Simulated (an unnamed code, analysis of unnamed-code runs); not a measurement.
**V_F (0) in a 192-atom cell of ScOF (P2_1/c)**

How does the lattice of ScOF (P2_1/c) respond to V_F at charge 0, and which states lie at the filling edge? The model is a cell of 192 host atoms with 1 F taken out.

Calculated with the unnamed code; plane-wave PAW DFT, PBEsol; relaxation and single points of a defect supercell.

### 1. The structure

The cell holds 191 atoms: 64 Sc, 64 O and 63 F. Cell: a = 14.621 Å, b = 13.329 Å, c = 14.536 Å, α = 63.1°, β = 66.0°, γ = 62.5°. It derives from ScOF (space group P2_1/c). Nearest the centre at fractional (0.511, 0.319, 0.653): Sc30 at 2.12 Å, Sc103 at 2.19 Å, Sc121 at 2.26 Å, O131 at 2.54 Å, F46 at 2.56 Å, F48 at 2.72 Å, F119 at 2.72 Å, F138 at 2.76 Å.

Known beforehand: the electronic dielectric constant, principal values (3.32, 3.97, 4.06), and the static one, principal values (9.11, 14.46, 15.47), computed on the host (DFPT, PBEsol).

The cell's shortest repeat is 13.3 Å.

Spin is on, and the cell's moment is fixed at 1 μB.

### 2. Geometry, PBEsol

Each atom starts 0.08 Å or so off its site in a random direction. Forces are taken at the zone centre alone. The electron count is odd, so at least one spin is unpaired; this run locks the moment at 1 μB.

The input, q0_M1.relax_smeared/input.yaml:

```yaml
crystal:
  lattice:
    - [-0.89924735, 5.12449098, 5.13529318]
    - [4.25451487, 0.0, 5.12971435]
    - [5.15376223, 5.12449098, -0.00557883]
  atoms:
    - { symbol: Sc, position: [0.03416327, 0.25387124, 0.43785756] }
    - { symbol: Sc, position: [0.53416327, 0.75387124, 0.93785756] }
    - { symbol: Sc, position: [0.43785756, 0.77410792, 0.53416327] }
    - { symbol: Sc, position: [0.93785756, 0.27410792, 0.03416327] }
    - { symbol: Sc, position: [0.46583673, 0.24612876, 0.06214244] }
    - { symbol: Sc, position: [0.96583673, 0.74612876, 0.56214244] }
    - { symbol: Sc, position: [0.06214244, 0.72589208, 0.96583673] }
    - { symbol: Sc, position: [0.56214244, 0.22589208, 0.46583673] }
    - { symbol: O, position: [0.10722474, 0.90471871, 0.63898191] }
    - { symbol: O, position: [0.60722474, 0.40471871, 0.13898191] }
    - { symbol: O, position: [0.13898191, 0.34907464, 0.10722474] }
    - { symbol: O, position: [0.63898191, 0.84907464, 0.60722474] }
    - { symbol: O, position: [0.39277526, 0.59528129, 0.86101809] }
    - { symbol: O, position: [0.89277526, 0.09528129, 0.36101809] }
    - { symbol: O, position: [0.36101809, 0.15092536, 0.39277526] }
    - { symbol: O, position: [0.86101809, 0.65092536, 0.89277526] }
    - { symbol: F, position: [0.02179534, 0.63726513, 0.30546763] }
    - { symbol: F, position: [0.52179534, 0.13726513, 0.80546763] }
    - { symbol: F, position: [0.30546763, 0.5354719, 0.52179534] }
    - { symbol: F, position: [0.80546763, 0.0354719, 0.02179534] }
    - { symbol: F, position: [0.47820466, 0.86273487, 0.19453237] }
    - { symbol: F, position: [0.97820466, 0.36273487, 0.69453237] }
    - { symbol: F, position: [0.19453237, 0.9645281, 0.97820466] }
    - { symbol: F, position: [0.69453237, 0.4645281, 0.47820466] }
  supercell: [2, 2, 2]
  defects: [{ vacancy: 136 }]
basis:
  ecutwfc: 420
  xc_grid: 2
hamiltonian:
  xc: pbesol
kpoints:
  mp_grid: { grid: [1, 1, 1] }
magnetization:
  spin_polarized: true
  initial_magnetization: 1
  spin_locking: { lock_magnetization: hard }
scf:
  occupations: { method: fermi_dirac, width: 0.01 }
  max_iter: 80
output:
  forces: true
  charged_corrections:
    epsilon: [[3.33, 0.0, -0.09], [0.0, 4.06, 0.0], [-0.09, 0.0, 3.96]]
    static_epsilon: [[9.23, 0.0, -0.78], [0.0, 15.47, 0.0], [-0.78, 0.0, 14.34]]
relax:
  f_tol: 0.01
  max_steps: 80
  random_displacement: { amplitude: 0.08, seed: 8 }
checkpoint:
  write: "../q0_M1.relax_smeared.run"
  compress: false
  write_wavefunctions: true
  write_every: 100000
```

Run with:

```sh
$ dft run input.yaml --threads 12 --pin off --max-ram 56524MiB --backend cuda --events-out ev --progress --plain --runs-dir out
```

Log:

```text
Engine: dft, aarch64-unknown-linux-gnu
[...]
Pseudopotential: Sc, paw, valence charge 11, recommended cutoff 420 eV (normal), Sc.paw
Pseudopotential: O, paw, valence charge 6, recommended cutoff 420 eV (normal), O.paw
Pseudopotential: F, paw, valence charge 7, recommended cutoff 420 eV (normal), F.paw
Functional definition: PBEsol
[...]
Crystal: 191 atoms, lattice volume = 2169.592 Å³
Basis set: ecut = 420 eV, 42431 PW (Γ), exchange–correlation on 200×180×200 points (8 copies of the dense FFT grid, shifted against one another)
Bands: 956, of which v1, the nominal top of the filled ones, is band 765 counted from 1 (764 counted from 0)
[...]
k-points: 1
[...]
SCF iter   3: F=—  HF=-221869.616823 eV  |F-HF|=—  |Δ(HF+E_count)|=    3.61e1  Δρ=2.70e-2 (↑2.65e-2 ↓2.70e-2)  dr2=1.13e2  dr2_m=4.38e-2  M=1.000 μB ∫|m|=1.046 μB  β_m=0.54  ethr=3.10e-3  ⟨swp⟩=2.5  H [...]
[...]
SCF iter  15: F=-221829.961381 eV  HF=-221829.961382 eV  |F-HF|=4.34e-7  |Δ(HF+E_count)|=   1.31e-6  Δρ=4.65e-6 (↑4.64e-6 ↓4.65e-6)  dr2=1.58e-6  dr2_m=1.32e-8  M=1.000 μB ∫|m|=1.031 μB  ethr=1.64e-10 [...]
SCF 1 converged in 15 iterations: F = -221829.961381 eV  dr2 = 1.58e-6
[...]
relax step   1: F+E_penalty+E_count = -221829.96138139 eV  Δ(F+E_penalty+E_count) = +0.000e0 eV  max|allowed force component| = 2.246e0 eV/Å  Δτ_max = 0.0000 Å  (15 SCF iters, dr2 threshold 2.50e-6 eV [...]
[...]
SCF 2 converged in 7 iterations: F = -221835.264961 eV  dr2 = 2.79e-5
[...]
SCF 5 converged in 6 iterations: F = -221837.066290 eV  dr2 = 4.24e-8
relax step   5: F+E_penalty+E_count = -221837.06629004 eV  Δ(F+E_penalty+E_count) = -4.900e-4 eV  max|allowed force component| = 4.300e-3 eV/Å  Δτ_max = 0.0050 Å  (6 SCF iters, accepted)
[...]
SCF converged after 6 iterations
[...]
```

It took 12 s on 1 × NVIDIA GB200 with 12 threads of Arm Neoverse V2, shared host; peak memory 4 GiB; 34 s of CPU time.

Relaxation path:

```csv
step,energy less that of the first step (eV),largest force component (eV/Å)
1,0.0000,2.2462
2,-5.3036,0.9479
3,-7.0924,0.0797
4,-7.1044,0.0162
5,-7.1049,0.0043
```

The atoms that moved most (Å, from the sites as typed, ahead of the random displacement, the mean shift of all atoms taken out):

```csv
atom,dx,dy,dz,length
O131,0.090,-0.003,0.021,0.093
F46,0.004,-0.022,0.029,0.037
F92,0.009,0.023,-0.024,0.035
Sc103,-0.012,-0.023,0.016,0.030
Sc121,0.011,0.016,-0.022,0.030
F119,0.008,0.013,-0.025,0.029
Sc125,0.027,-0.002,0.001,0.027
F114,0.023,-0.010,-0.007,0.026
```

The largest force component ends at 0.0043 eV/Å, within the tolerance of 0.01 eV/Å. The energy fell by 7.10 eV, counted from the randomly displaced start.

Neighbours of the ideal centre at the end:

```csv
atom,distance (Å)
Sc30,2.128
Sc103,2.222
Sc121,2.275
O131,2.459
F46,2.524
F48,2.698
F119,2.703
F92,2.734
F138,2.741
```

### 3. Single point

This run also reports how far each state near the gap is spread, and the spin density at the nuclei.

The input, q0_M1.point/input.yaml:

```yaml
crystal:
  checkpoint: "../q0_M1.relax_smeared.run"
  host: checkpoint
basis:
  ecutwfc: 420
  xc_grid: 2
hamiltonian:
  xc: pbesol
kpoints:
  mp_grid: { grid: [1, 1, 1] }
magnetization:
  spin_polarized: true
  initial_magnetization: 1
  spin_locking: { lock_magnetization: hard }
scf:
  occupations: { method: fermi_dirac, width: 0.01 }
  max_iter: 80
output:
  forces: true
  eigenvalues: true
  charged_corrections:
    epsilon: [[3.33, 0.0, -0.09], [0.0, 4.06, 0.0], [-0.09, 0.0, 3.96]]
    static_epsilon: [[9.23, 0.0, -0.78], [0.0, 15.47, 0.0], [-0.78, 0.0, 14.34]]
    defect_position: [0.510898, 0.318633, 0.652734]
  eigenstates: { localisation: true }
  populations: true
  efg: {}
  band_densities: [{ bands: [v1, v1] }, { bands: [c1, c1] }]
  write_density: true
  write_potential: true
  volumetric_format: npy
checkpoint:
  read: "../q0_M1.relax_smeared.run"
  write: "../q0_M1.point.run"
  compress: false
  write_wavefunctions: false
  write_every: 100000
```

Log:

```text
crystal.checkpoint: the structure is that of <dir>, a `relax` run, at its step 5: its result, under pbesol at a charge of 0 e; 191 atoms read, 0 with a starting moment; crystal.structure_sha256 for th [...]
[...]
Crystal: 191 atoms, lattice volume = 2169.592 Å³
Basis set: ecut = 420 eV, 42431 PW (Γ), exchange–correlation on 200×180×200 points (8 copies of the dense FFT grid, shifted against one another)
[...]
SCF iter   1: F=—  HF=-221837.066290 eV  |F-HF|=—  |Δ(HF+E_count)|=         —  Δρ=7.14e-7 (↑7.14e-7 ↓7.11e-7)  dr2=4.24e-8  dr2_m=5.76e-11  M=1.000 μB ∫|m|=1.032 μB  β_m=0.30  ethr=8.78e-12  ⟨swp⟩=7.0 [...]
[...]
spin=Collinear: Resta preconditioning applied to the charge; magnetization (m = ρ↑ − ρ↓) channel mixes plain (no charge-response kernel on spin).
SCF iter   2: F=-221837.066290 eV  HF=-221837.066290 eV  |F-HF|=5.36e-9  |Δ(HF+E_count)|=  2.62e-10  Δρ=4.00e-7 (↑3.99e-7 ↓4.00e-7)  dr2=1.82e-8  dr2_m=2.24e-11  M=1.000 μB ∫|m|=1.032 μB  ethr=2.77e-1 [...]
SCF 1 converged in 2 iterations: F = -221837.066290 eV  dr2 = 1.82e-8
[...]
SCF converged after 2 iterations
[...]
spilling = 0.002880 (of n_electrons = 1529.000000)
--- Band densities, each state counted as filled ---
[...]
```

Run time: 16 s. Hardware: 1 × NVIDIA GB200 with 12 threads; peak memory 3.2 GiB; 2.3 min of CPU time.

From eigenstates.tsv, first k-point; energies on the run's zero. The participation number counts the atoms that a state is spread over, of 191; bands count from 0.

```csv
spin,band,energy (eV),occupation,participation,largest share on,share
down,758,7.333,1.00,56.3,O180,0.03
down,759,7.336,1.00,48.4,O59,0.04
down,760,7.380,1.00,59.0,O63,0.03
down,761,7.381,1.00,56.9,O179,0.03
down,762,7.388,1.00,63.7,O159,0.03
down,763,7.390,1.00,56.8,O86,0.03
down,764,11.919,0.00,12.6,Sc30,0.17
down,765,11.953,0.00,107.8,Sc100,0.01
down,766,12.057,0.00,89.0,Sc103,0.02
down,767,12.103,0.00,82.5,Sc26,0.03
down,768,12.107,0.00,83.8,Sc50,0.02
up,759,7.335,1.00,48.5,O59,0.04
up,760,7.378,1.00,54.8,O63,0.03
up,761,7.381,1.00,52.8,O179,0.03
up,762,7.387,1.00,57.3,O159,0.03
up,763,7.389,1.00,51.9,O86,0.03
up,764,10.918,1.00,7.4,Sc30,0.24
up,765,11.949,0.00,108.6,Sc6,0.01
up,766,12.047,0.00,94.9,Sc125,0.02
up,767,12.083,0.00,45.9,Sc103,0.08
up,768,12.096,0.00,74.4,Sc125,0.03
up,769,12.109,0.00,81.7,Sc27,0.03
```

Under PBEsol at the zone centre alone, the highest filled state is spin up, spread over 7 of 191 atoms, and the lowest empty one, 1.00 eV above it, is spin down, spread over 13 of 191 atoms.

The largest moments in the atoms' spheres: Sc30 0.09, Sc121 0.07, Sc103 0.07, F119 0.01, O131 0.01, F46 0.01 μB.

Isotropic hyperfine couplings from the contact spin densities (Fermi contact term with core polarisation, no dipolar part), the largest:

```csv
atom,isotope,distance from the centre (Å),contact spin density (e/Å³),A (MHz)
Sc30,45Sc,2.13,0.751,121.0
F119,19F,2.70,0.127,79.1
F48,19F,2.70,0.125,78.0
Sc103,45Sc,2.22,0.458,73.8
F138,19F,2.74,0.0889,55.4
F92,19F,2.73,0.0762,47.5
Sc121,45Sc,2.27,0.277,44.6
F46,19F,2.52,0.0698,43.5
F160,19F,7.30,0.0131,8.2
Sc28,45Sc,4.08,0.0379,6.1
```

From the caveats of place-levels on the PBEsol run of this state at the zone centre alone, each cut to its opening words:

- charge 0 (1 μB): its only k-point is the zone centre, where a defect's energies can be off by tenths of an eV or more
- charge 0 (1 μB): flagged: stability check not made

### 4. Outcome

| Item | Value |
| --- | --- |
| charge | 0 |
| total moment | 1.00 μB, locked in the input |
| energy gained in the first finished relaxation of this state as set up | 7.10 eV, from the randomly displaced start |
| largest displacement from the ideal sites | 0.09 Å |
| atoms nearest to the centre | Sc 2.13, Sc 2.22, Sc 2.27, O 2.46, F 2.52, F 2.70, F 2.70, F 2.73, F 2.74 Å |
| highest filled state at the first k-point | spin up, spread over 7 of 191 atoms |
| lowest empty state at the first k-point | 1.00 eV above it, spin down, spread over 13 of 191 atoms |
| largest contact hyperfine coupling | 121 MHz (45Sc, Sc30) |

In words: At charge 0 the cell relaxes by 7.10 eV from its start (a figure that depends in part on that start) in its first finished relaxation; after the last one (PBEsol) atoms stand up to 0.09 Å from the ideal sites; at the first k-point the highest filled state is spread over 7 of 191 atoms and the lowest empty one lies 1.00 eV above it. place-levels (PBEsol) holds charge 0 at 1 μB, and puts (+1/0) at 3.75 eV above the valence top, with a gap of 4.55 eV. The energy fell by 7.105 eV from the randomly displaced start; against the sites as typed, O131 ends farthest off, by 0.09 Å, once the mean shift is taken out. Limits: sampling at the zone centre alone can move energies of charged and open-shell states by tenths of an eV or more in cells of this size; PBEsol makes the gap too small and tends to spread out bound carriers.

[Logs are printed without paths, hosts, clocks, repeated set-up lines and the standing remarks that a program may print on its own settings, such as how far it seeks lower states.]

[Hosts, paths, dates, database ids (printed as entryN), source tags and the programs' standing remarks are cut or masked in the printed files.]

[A defect's name tells the site on which it was built; relaxed atoms can leave that site.]

[For some hosts the program warned that the k-mesh of the response run may be too coarse for force constants and the static dielectric constant; such warnings are not shown here.]
